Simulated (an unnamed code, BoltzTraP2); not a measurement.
# Carriers in N

How do electrons and holes move in N? Find the band edges, their curvature and the transport coefficients against doping.

Program: the unnamed code. Level of theory: DFT LDA, scalar-relativistic, plane waves, PAW. Results are calculated unless marked as measured.

### 1. The starting structure

Symmetry: P6_3/mmc, No. 194, hexagonal system. The conventional cell has a = 4.167 Å, b = 4.167 Å, c = 7.006 Å, α = 90.00°, β = 90.00°, γ = 120.00°. N has 1 N at 1.11 Å nearest.

Structure file:

```cif
data_structure
_symmetry_space_group_name_H-M 'P 1'
_symmetry_Int_Tables_number 1
_cell_length_a 4.1672
_cell_length_b 4.1672
_cell_length_c 7.0060
_cell_angle_alpha 90.000
_cell_angle_beta 90.000
_cell_angle_gamma 120.000
_cell_volume 105.37
loop_
_atom_site_label
_atom_site_type_symbol
_atom_site_fract_x
_atom_site_fract_y
_atom_site_fract_z
_atom_site_occupancy
N1 N 0.33333 0.66667 0.32893 1
N2 N 0.33333 0.66667 0.17107 1
N3 N 0.66667 0.33333 0.82893 1
N4 N 0.66667 0.33333 0.67107 1
```

### 2. A first look on a coarse mesh

A coarse mesh with broad smearing shows cheaply whether there is a gap and how far the cell is from rest. The later settings follow from it.

Contents of input.yaml:

```yaml
crystal:
  lattice:
    - [4.167233, 0.0, 0.0]
    - [-2.083616, 3.608929, 0.0]
    - [0.0, 0.0, 7.006004]
  atoms:
    - { symbol: "N", position: [0.333333, 0.666667, 0.32893] }
    - { symbol: "N", position: [0.333333, 0.666667, 0.17107] }
    - { symbol: "N", position: [0.666667, 0.333333, 0.82893] }
    - { symbol: "N", position: [0.666667, 0.333333, 0.67107] }
kpoints:
  mp_grid: { grid: [6, 6, 4] }
hamiltonian:
  xc: lda
scf:
  occupations: { method: gaussian, width: 0.1 }
output:
  forces: true
  stress: true
  eigenvalues: true
```

Started as:

```console
$ dft run input.yaml --threads 2 --pin off --max-ram 5120MiB --backend cpu --events-out ev --progress --plain --runs-dir out
```

Numbers of over 12 decimals in the logs are rounded to 6 here.

The program printed:

```text
Warning: the atoms were moved onto the symmetric positions of the space group found under crystal.symmetry.tolerance 1.0e-5 (fractional; no operation is sought that the atoms, as they stand in a round, miss by more than twice it, and no atom is moved by as much as it), and the run uses the moved positions. Before a round's move an operation carried an atom to 4.17e-6 Å from where it should land, the largest such dist [...]
Engine: dft, aarch64-unknown-linux-gnu
Pseudopotentials: kind: paw
Pseudopotential: N, paw, valence charge 5, recommended cutoff 420 eV (normal), N.paw
Functional definition: SPW92
  exchange = slater_x
  correlation = pw_c
Crystal: 4 atoms, lattice volume = 105.365 Å³
Basis set: ecut = 420 eV, 2045 PW (Γ)
Bands: 14, of which v1, the nominal top of the filled ones, is band 10 counted from 1 (9 counted from 0)
Symmetry: 24 space group operations
Space group: P63/mmc (ITA 194), of the structure as read, at distance tolerance 4.7e-5 Å
k-points: 21 of 144
Non-local potential: N, projectors of the file, l = 0: 2, l = 1: 2, l = 2: 1
PAW form: soft (Blöchl's): semilocal exchange-correlation on the pseudo side does not see the compensation charge
PAW frozen core: N, regenerated for the run's functional, and the local potential with it (the file was generated under x = pbe(κ = 0.804, μ = 0.219515), c = pbe(β = 0.066725))
PAW one-centre angular grid: N, 110 points (default); XC on 64 Gauss nodes
Initial density: superposition of atomic densities (neutral atoms: chi_scale 0, normalization atom), corrected by the library's trained network
Initial wavefunctions: pseudopotential atomic-orbital guess
Functional: x = slater, c = lda
SCF iter   1: F=—  HF=-1494.425400 eV  |F-HF|=—  |Δ(HF+E_count)|=         —  Δρ=7.12e-3  dr2=6.00e-2  ethr=1.77e-3  ⟨swp⟩=4.3  Hψ=1559  notcnv=0
preconditioner: auto → Resta (q_TF=auto, 2.068 Å⁻¹)  ε∞=2.6  [insulator: Δε(μ)=6.880 eV  Ē_g=12.823 eV  σ=0.100 eV  W_gap=1.00  n_scr=22 (ndim 8)  ℏωp=16.2 eV  f_vac=0.374  D(μ)=0.00/eV (n_scr^D=0)  ε∞_Penn≈2.6  vacuum switching on, ρ_ref=1.2e-2 e/Å³]
SCF iter   2: F=—  HF=-1494.419150 eV  |F-HF|=—  |Δ(HF+E_count)|=   6.25e-3  Δρ=2.87e-3  dr2=1.02e-2  ethr=3.00e-4  ⟨swp⟩=3.0  Hψ=715  notcnv=0
SCF iter   3: F=—  HF=-1494.421528 eV  |F-HF|=—  |Δ(HF+E_count)|=   2.38e-3  Δρ=7.20e-4  dr2=5.34e-4  ethr=5.08e-5  ⟨swp⟩=2.0  Hψ=468  notcnv=0
SCF iter   4: F=—  HF=-1494.421797 eV  |F-HF|=—  |Δ(HF+E_count)|=   2.69e-4  Δρ=8.37e-5  dr2=3.72e-6  ethr=2.67e-6  ⟨swp⟩=2.2  Hψ=464  notcnv=0
SCF iter   5: F=—  HF=-1494.421799 eV  |F-HF|=—  |Δ(HF+E_count)|=   2.50e-6  Δρ=1.18e-5  dr2=7.25e-8  ethr=1.86e-8  ⟨swp⟩=2.7  Hψ=483  notcnv=0
SCF iter   6: F=-1494.421799 eV  HF=-1494.421799 eV  |F-HF|=4.20e-10  |Δ(HF+E_count)|=   1.19e-7  Δρ=9.77e-7  dr2=9.46e-10  ethr=3.63e-10  ⟨swp⟩=2.1  Hψ=1082  notcnv=0
SCF 1 converged in 6 iterations: F = -1494.421799 eV  dr2 = 9.46e-10
  greatest PAW one-centre occupation: 0.850 electrons in one spin orbital (limit 2), on the N atom at site 3 (counted from 0), in its partial waves of l = 0
SCF converged after 6 iterations
Free energy (F): -1494.421799 eV
Harris-Foulkes:  -1494.421799 eV  (|F-HF|=4.20e-10)
Internal energy: -1494.421799 eV  (E = F + TS)
E sigma→0 (E₀):  -1494.421799 eV
Fermi energy:    -2.706118 eV
--- Per-component energies (eV) ---
  E_band       = -226.808862
  E_kinetic    = 497.702697
  E_local      = -1583.484378  (includes V_loc(G=0)·N_el)
  E_nonlocal   = 197.326857
  E_hartree    = 514.276515
  E_xc         = -224.467266
  E_vxc        = -286.327912  (∫ρ·V_xc dr)
  E_paw        = -472.320565  (= ΣΔE_a)
  E_vpaw       = -80.580101  (= ΣTr[D̂ρ^β])
  E_aug_tail   = 0.000303  (compensation charges beyond the density's cutoff)
  E_ewald      = -423.776138
  E_core_change = 0.320176  (= ΣΔE_core)
  E_smearing   = -0.000000  (= −TS)
  E_closure    = -0.000000  (closes the sum)
  Σ components = -1494.421799   (vs F -1494.421799, Δ=0.00e0)
--- Forces (eV/Å), atoms counted from 1 ---
  atom   1  N     -0.00000000     0.00000000    -1.68683453
  atom   2  N     -0.00000000    -0.00000000     1.68683453
  atom   3  N     -0.00000000     0.00000000    -1.68683453
  atom   4  N     -0.00000000    -0.00000000     1.68683453
  max |Σ_I F_I| component: 6.66e-16 eV/Å
--- Stress (GPa, compression-positive) ---
       -0.339256       0.000000       0.000000
        0.000000      -0.339256       0.000000
        0.000000       0.000000      -6.253578
  P = ⅓ Tr σ = -2.3107 GPa (-23.107 kbar)
--- Band table (eV; the first three rows and the last of 21) ---
  k-point 0: bands = [... 6 lower, -7.8479, -7.8479, -7.2960, -6.1540, 1.4955, 1.4955, 1.9729, 1.9729]
  k-point 1: bands = [... 6 lower, -7.8630, -7.8630, -7.0868, -6.2947, 1.5611, 1.5611, 1.8982, 1.8982]
  k-point 2: bands = [... 6 lower, -7.8991, -7.8991, -6.6611, -6.6611, 1.7249, 1.7249, 1.7249, 1.7249]
  k-point 20: bands = [... 6 lower, -8.0632, -8.0632, -6.5840, -6.5840, 1.3018, 1.3018, 1.4335, 1.4335]
```

The job ended after 0.89 s (2 threads of Arm Neoverse V1, shared host; peak memory 0.3 GiB).

Numbers from this step:

```yaml
free_energy: -1494.4218 eV
pressure: -2.311 GPa
energy_per_atom: -373.6054 eV
volume_per_atom: 26.34 Å³
vbm_k: 0, 0, 0
cbm_k: 0.3333, 0.3333, 0
gap_on_the_ground_state_mesh: 6.897 eV
direct_gap_on_the_ground_state_mesh: 7.216 eV
```

Force by atom:

| atom | x (eV/Å) | y (eV/Å) | z (eV/Å) | size |
| --- | --- | --- | --- | --- |
| N1 | 0.00 | 0.00 | -1.69 | 1.69 |
| N2 | 0.00 | 0.00 | 1.69 | 1.69 |
| N3 | 0.00 | 0.00 | -1.69 | 1.69 |
| N4 | 0.00 | 0.00 | 1.69 | 1.69 |

The cell starts stretched (-2.3 GPa), and the mesh shows a gap of 6.90 eV.

### 3. Rough relaxation

The start is far from rest, so a rough relaxation on the coarse mesh comes first.

input.yaml, as its differences from that of step 2:

```diff
@@ -20 +20,6 @@
   eigenvalues: true
+relax:
+  adjacent_minimum: "off"
+  f_tol: 0.05
+  max_steps: 80
+  cell: { stress_tol: 0.5 }
```

The program printed:

```text
[...]
Crystal: 4 atoms, lattice volume = 105.365 Å³
Basis set: ecut = 420 eV, 2045 PW (Γ)
Bands: 14, of which v1, the nominal top of the filled ones, is band 10 counted from 1 (9 counted from 0)
Symmetry: 24 space group operations
[...]
k-points: 21 of 144
[...]
SCF iter   1: F=—  HF=-1494.425400 eV  |F-HF|=—  |Δ(HF+E_count)|=         —  Δρ=7.12e-3  dr2=6.00e-2  ethr=1.77e-3  ⟨swp⟩=4.3  Hψ=1559  notcnv=0
[...]
SCF iter   6: F=-1494.421799 eV  HF=-1494.421799 eV  |F-HF|=4.23e-10  |Δ(HF+E_count)|=   1.18e-7  Δρ=9.77e-7  dr2=9.50e-10  ethr=3.62e-10  ⟨swp⟩=2.1  Hψ=1078  notcnv=0
SCF 1 converged in 6 iterations: F = -1494.421799 eV  dr2 = 9.50e-10
[...]
relax step   1: F+E_penalty+E_count = -1494.42179939 eV  Δ(F+E_penalty+E_count) = +0.000e0 eV  max|allowed force component| = 1.687e0 eV/Å  Δτ_max = 0.0000 Å  P = -2.311 GPa  Ω = 105.365 Å³  (6 SCF iters, dr2 threshold 1.00e-7 eV, accepted)
Crystal: 4 atoms, lattice volume = 101.505 Å³
Basis set: ecut = 420 eV, 1979 PW (Γ)
[...]
iter 1 solved again at ethr=1.21e-4 eV; its pass at ethr=3.10e-3 eV (dr2=2.42e-2 eV) is discarded
[...]
SCF iter   5: F=-1494.461705 eV  HF=-1494.461705 eV  |F-HF|=1.99e-7  |Δ(HF+E_count)|=   3.58e-6  Δρ=7.92e-6  dr2=9.40e-8  ethr=2.00e-9  ⟨swp⟩=5.0  Hψ=1314  notcnv=0
SCF 2 converged in 5 iterations: F = -1494.461705 eV  dr2 = 9.40e-8
[...]
relax step   2: F+E_penalty+E_count = -1494.46170518 eV  Δ(F+E_penalty+E_count) = -3.991e-2 eV  max|allowed force component| = 1.607e-1 eV/Å  Δτ_max = 0.0019 Å  P = -0.097 GPa  Ω = 101.505 Å³  energy of the carried Pulay correction = +1.085e-2 eV  (5 SCF iters, dr2 threshold 4.00e-7 eV, accepted)
Crystal: 4 atoms, lattice volume = 98.427 Å³
Basis set: ecut = 420 eV, 1943 PW (Γ)
[...]
SCF iter   5: F=-1494.475214 eV  HF=-1494.475214 eV  |F-HF|=8.88e-8  |Δ(HF+E_count)|=   1.38e-6  Δρ=5.54e-6  dr2=4.71e-8  ethr=2.00e-9  ⟨swp⟩=4.8  Hψ=1220  notcnv=0
SCF 3 converged in 5 iterations: F = -1494.475214 eV  dr2 = 4.71e-8
relax step   3: F+E_penalty+E_count = -1494.47521394 eV  Δ(F+E_penalty+E_count) = -1.351e-2 eV  max|allowed force component| = 2.192e-1 eV/Å  Δτ_max = 0.0072 Å  P = +0.073 GPa  Ω = 98.427 Å³  energy of the carried Pulay correction = +1.980e-2 eV  (5 SCF iters, dr2 threshold 4.00e-7 eV, accepted)
[...]
relax step   4: F+E_penalty+E_count = -1494.48155008 eV  Δ(F+E_penalty+E_count) = -6.336e-3 eV  max|allowed force component| = 9.472e-2 eV/Å  Δτ_max = 0.0047 Å  P = -0.257 GPa  Ω = 96.929 Å³  energy of the carried Pulay correction = +2.426e-2 eV  (4 SCF iters, dr2 threshold 4.00e-7 eV, accepted)
[...]
relax step   5: F+E_penalty+E_count = -1494.49793637 eV  Δ(F+E_penalty+E_count) = -1.639e-2 eV  max|allowed force component| = 2.632e-2 eV/Å  Δτ_max = 0.0075 Å  P = +0.028 GPa  Ω = 92.262 Å³  energy of the carried Pulay correction = +3.857e-2 eV  (5 SCF iters, dr2 threshold 4.00e-7 eV, accepted)
[...]
SCF iter   5: F=-1494.476170 eV  HF=-1494.476170 eV  |F-HF|=6.66e-11  |Δ(HF+E_count)|=   1.69e-9  Δρ=2.23e-7  dr2=4.46e-11  ethr=5.21e-12  ⟨swp⟩=2.1  Hψ=958  notcnv=0
SCF 6 converged in 5 iterations: F = -1494.476170 eV  dr2 = 4.46e-11
relax step   6: F+E_penalty+E_count = -1494.47616983 eV  Δ(F+E_penalty+E_count) = +2.177e-2 eV  max|allowed force component| = 2.156e-2 eV/Å  Δτ_max = 0.0000 Å  P = -0.349 GPa  Ω = 92.262 Å³  stress off target by 3.97e-1 GPa  SCF on the basis re-selected at this cell (its energy is not comparable with the rows above)  (5 SCF iters)
basis re-selected at this cell: Δ(F+E_penalty+E_count) = +2.177e-2 eV, ΔP = -0.377 GPa vs the last step (what re-selecting the basis moved, of the pressure what is left beyond the Pulay correction that the steps carried, after the strain that the cell walked since its last selection, with what the two solves' SCF thresholds leave and, on support functions, any second-order correction that the steps lacked; it is no measure of the basis error at this ecutwfc). The dense FFT grid was sized anew with the basis: this SCF ran on 27×27×45 points, the steps before it on 30×30×48, so part of this shift can come from that change (see relax.cell in the input reference). [rest of the remark cut]
SCF converged after 5 iterations
Free energy (F): -1494.476170 eV
[...]
Internal energy: -1494.476170 eV  (E = F + TS)
E sigma→0 (E₀):  -1494.476170 eV
Fermi energy:    -2.117542 eV
[...]
--- Forces (eV/Å), atoms counted from 1 ---
  atom   1  N      0.00000000     0.00000000     0.02156236
  atom   2  N     -0.00000000     0.00000000    -0.02156236
  atom   3  N      0.00000000    -0.00000000     0.02156236
  atom   4  N     -0.00000000    -0.00000000    -0.02156236
  max |Σ_I F_I| component: 6.14e-19 eV/Å
--- Stress (GPa, compression-positive) ---
       -0.324672       0.000000      -0.000000
        0.000000      -0.324672      -0.000000
       -0.000000      -0.000000      -0.397040
  P = ⅓ Tr σ = -0.3488 GPa (-3.488 kbar)
--- Band table (eV; the first three rows and the last of 21) ---
  k-point 0: bands = [... 6 lower, -7.3510, -7.3510, -6.9985, -5.4561, 2.1710, 2.1710, 2.7882, 2.7882]
  k-point 1: bands = [... 6 lower, -7.3722, -7.3722, -6.6779, -5.6332, 2.2551, 2.2551, 2.6894, 2.6894]
  k-point 2: bands = [... 6 lower, -7.4227, -7.4227, -6.0996, -6.0996, 2.4651, 2.4651, 2.4651, 2.4651]
  k-point 20: bands = [... 6 lower, -7.6124, -7.6124, -6.0596, -6.0596, 1.9341, 1.9341, 2.1375, 2.1375]
--- Relaxed structure (5 steps of the walk, 5 accepted, 1 SCFs on fresh bases) ---
  F+E_penalty+E_count = -1494.47616983 eV   max|allowed force component| = 2.156e-2 eV/Å   (the final SCF, on the basis selected at the relaxed cell)
  cell:  # Å, volume = 92.2624 Å³
    - [3.995850, -2.768029991206335e-7, 0]
    - [-1.997925, 3.460508, 5.927091439943837e-18]
    - [0, 1.1506244923428747e-17, 6.672301]
  atoms:
    - { symbol: N, position: [0.333333, 0.666667, 0.331969] }
    - { symbol: N, position: [0.333333, 0.666667, 0.168031] }
    - { symbol: N, position: [0.666667, 0.333333, 0.831969] }
    - { symbol: N, position: [0.666667, 0.333333, 0.668031] }
```

It took 5.4 s on 2 threads; peak memory 0.32 GiB.

The steps of the relaxation:

| step | energy less that of the first step (eV) | largest force component (eV/Å) | pressure (GPa) | volume (Å³) |
| --- | --- | --- | --- | --- |
| 1 | 0.0000 | 1.6868 | -2.31 | 105.37 |
| 2 | -0.0399 | 0.1607 | -0.10 | 101.51 |
| 3 | -0.0534 | 0.2192 | 0.07 | 98.43 |
| 4 | -0.0598 | 0.0947 | -0.26 | 96.93 |
| 5 | -0.0761 | 0.0263 | 0.03 | 92.26 |
| 6* | -0.0544 | 0.0216 | -0.35 | 92.26 |

Relaxation steps marked * repeat the geometry before them on a plane-wave basis chosen anew for their cell, so energy and pressure can jump there.

Forces are held to the 24 operations that the run works with; a distortion that breaks them can't arise in this run.

| conventional cell, symmetrised | before | after | change |
| --- | --- | --- | --- |
| a (Å) | 4.167 | 3.996 | -4.1 % |
| b (Å) | 4.167 | 3.996 | -4.1 % |
| c (Å) | 7.006 | 6.672 | -4.8 % |
| volume (Å³/atom) | 26.34 | 23.07 | -12.4 % |

The atoms that moved most (Å, as changes of fractional coordinates times the final cell):

| atom | dx | dy | dz | length |
| --- | --- | --- | --- | --- |
| N4 | 0.000 | 0.000 | -0.020 | 0.020 |
| N3 | 0.000 | 0.000 | 0.020 | 0.020 |
| N1 | 0.000 | 0.000 | 0.020 | 0.020 |
| N2 | 0.000 | 0.000 | -0.020 | 0.020 |

The relaxed structure:

```xyz
4
Lattice="3.9958 0.0000 0.0000 -1.9979 3.4605 0.0000 0.0000 0.0000 6.6723" Properties=species:S:1:pos:R:3 pbc="T T T"
N     0.0000    2.3070    2.2150
N     0.0000    2.3070    1.1212
N     1.9979    1.1535    5.5511
N     1.9979    1.1535    4.4573
```

Numbers from this step:

```yaml
free_energy: -1494.4762 eV
pressure: -0.3488 GPa
energy_per_atom: -373.6190 eV
volume_per_atom: 23.07 Å³
gap_on_the_ground_state_mesh: 6.678 eV
direct_gap_on_the_ground_state_mesh: 7.114 eV
```

The relaxation ends with a largest force component of 0.022 eV/Å and a pressure of -0.35 GPa.

### 4. Relaxing the structure

Gaps and masses hang on the geometry, which is therefore relaxed at this level first.

Contents of input.yaml:

```yaml
crystal:
  lattice:
    - [3.9958498371, -2.768e-07, 0.0]
    - [-1.9979246788, 3.4605076071, 0.0]
    - [0.0, 0.0, 6.6723006658]
  atoms:
    - { symbol: "N", position: [0.3333333333, 0.6666666667, 0.3319691554] }
    - { symbol: "N", position: [0.3333333333, 0.6666666667, 0.1680308446] }
    - { symbol: "N", position: [0.6666666667, 0.3333333333, 0.8319691554] }
    - { symbol: "N", position: [0.6666666667, 0.3333333333, 0.6680308446] }
kpoints:
  mp_grid: { grid: [9, 9, 4] }
hamiltonian:
  xc: lda
scf:
  occupations: { method: gaussian, width: 0.02 }
output:
  forces: true
  stress: true
  eigenvalues: true
relax:
  adjacent_minimum: "off"
  f_tol: 0.005
  max_steps: 80
  cell: { stress_tol: 0.05 }
```

The program printed:

```text
[...]
Crystal: 4 atoms, lattice volume = 92.262 Å³
Basis set: ecut = 420 eV, 1799 PW (Γ)
Bands: 14, of which v1, the nominal top of the filled ones, is band 10 counted from 1 (9 counted from 0)
Symmetry: 24 space group operations
[...]
k-points: 36 of 324
[...]
--- Relaxed structure (29 steps of the walk, 26 accepted, 8 SCFs on fresh bases) ---
[...]
cell:  # Å, volume = 74.0348 Å³
    - [3.550936, -2.4599755039298926e-7, 0.0]
    - [-1.775468, 3.075201, 0.0]
    - [0.0, 0.0, 6.779838]
  atoms:
    - { symbol: N, position: [0.333333, 0.666667, 0.330684] }
    - { symbol: N, position: [0.333333, 0.666667, 0.169316] }
    - { symbol: N, position: [0.666667, 0.333333, 0.830684] }
    - { symbol: N, position: [0.666667, 0.333333, 0.669316] }
[key lines of the parts left out:]
SCF converged after 4 iterations
Free energy (F): -1494.503686 eV
Fermi energy:    -1.110090 eV
P = ⅓ Tr σ = -0.0063 GPa (-0.063 kbar)
```

It took 39 s on 2 threads; peak memory 0.34 GiB.

The steps of the relaxation (22 of 37):

| step | energy less that of the first step (eV) | largest force component (eV/Å) | pressure (GPa) | volume (Å³) |
| --- | --- | --- | --- | --- |
| 1 | 0.0000 | 0.0220 | -0.35 | 92.26 |
| 3 | -0.0271 | 0.0335 | 0.03 | 86.20 |
| 4 | -0.0256 | 0.5293 | -0.73 | 86.09 |
| 6 | -0.0286 | 0.0321 | -0.04 | 85.80 |
| 8 | -0.0258 | 0.6762 | 0.91 | 85.74 |
| 10 | -0.0294 | 0.0032 | 0.01 | 85.60 |
| 11* | -0.0134 | 0.0013 | -0.28 | 85.60 |
| 13 | -0.0312 | 0.0070 | -0.07 | 81.50 |
| 15 | -0.0344 | 0.0012 | 0.00 | 80.51 |
| 16* | -0.0205 | 0.0001 | -0.14 | 80.51 |
| 18 | -0.0336 | 0.0417 | -0.06 | 77.40 |
| 20 | -0.0327 | 0.0001 | 0.00 | 77.67 |
| 22 | -0.0322 | 0.0058 | 0.02 | 75.74 |
| 23 | -0.0309 | 0.0044 | -0.01 | 76.09 |
| 25 | -0.0312 | 0.0157 | 0.04 | 74.79 |
| 27* | -0.0259 | 0.0064 | 0.01 | 75.05 |
| 28 | -0.0300 | 0.0215 | 0.06 | 74.24 |
| 30 | -0.0296 | 0.0039 | 0.01 | 74.37 |
| 32 | -0.0279 | 0.0000 | 0.01 | 74.23 |
| 34* | -0.0270 | 0.0016 | -0.01 | 74.28 |
| 35 | -0.0290 | 0.0192 | 0.04 | 73.90 |
| 37* | -0.0273 | 0.0034 | -0.01 | 74.03 |

Relaxation steps marked * repeat the geometry before them on a plane-wave basis chosen anew for their cell, so energy and pressure can jump there. Other such steps can lie between the rows shown. Relaxation steps 4, 8, 29 were tried and not accepted.

Forces are held to the 24 operations that the run works with; a distortion that breaks them can't arise in this run.

| conventional cell, symmetrised | before | after | change |
| --- | --- | --- | --- |
| a (Å) | 3.996 | 3.551 | -11.1 % |
| b (Å) | 3.996 | 3.551 | -11.1 % |
| c (Å) | 6.672 | 6.780 | +1.6 % |
| volume (Å³/atom) | 23.07 | 18.51 | -19.8 % |

The relaxed structure:

```cif
data_structure
_symmetry_space_group_name_H-M 'P 1'
_symmetry_Int_Tables_number 1
_cell_length_a 3.5509
_cell_length_b 3.5509
_cell_length_c 6.7798
_cell_angle_alpha 90.000
_cell_angle_beta 90.000
_cell_angle_gamma 120.000
_cell_volume 74.03
loop_
_atom_site_label
_atom_site_type_symbol
_atom_site_fract_x
_atom_site_fract_y
_atom_site_fract_z
_atom_site_occupancy
N1 N 0.33333 0.66667 0.33068 1
N2 N 0.33333 0.66667 0.16932 1
N3 N 0.66667 0.33333 0.83068 1
N4 N 0.66667 0.33333 0.66932 1
```

Numbers from this step:

* free energy: -1494.5037 eV
* pressure: -0.006278 GPa
* energy per atom: -373.6259 eV
* volume per atom: 18.51 Å³
* gap on the ground-state mesh: 6.368 eV
* direct gap on the ground-state mesh: 6.664 eV

The relaxation ends with a largest force component of 0.0034 eV/Å and a pressure of -0.01 GPa.

(Part 1 of 4 ends here.)

[Launcher and loader lines and one remark on files are left out of these logs.]

[Logs are printed without paths, hosts, clocks, repeated set-up lines and the standing remarks that a program may print on its own settings, such as how far it seeks lower states.]

[Hosts, paths, dates, database ids (printed as entryN), source tags and the programs' standing remarks are cut or masked in the printed files.]
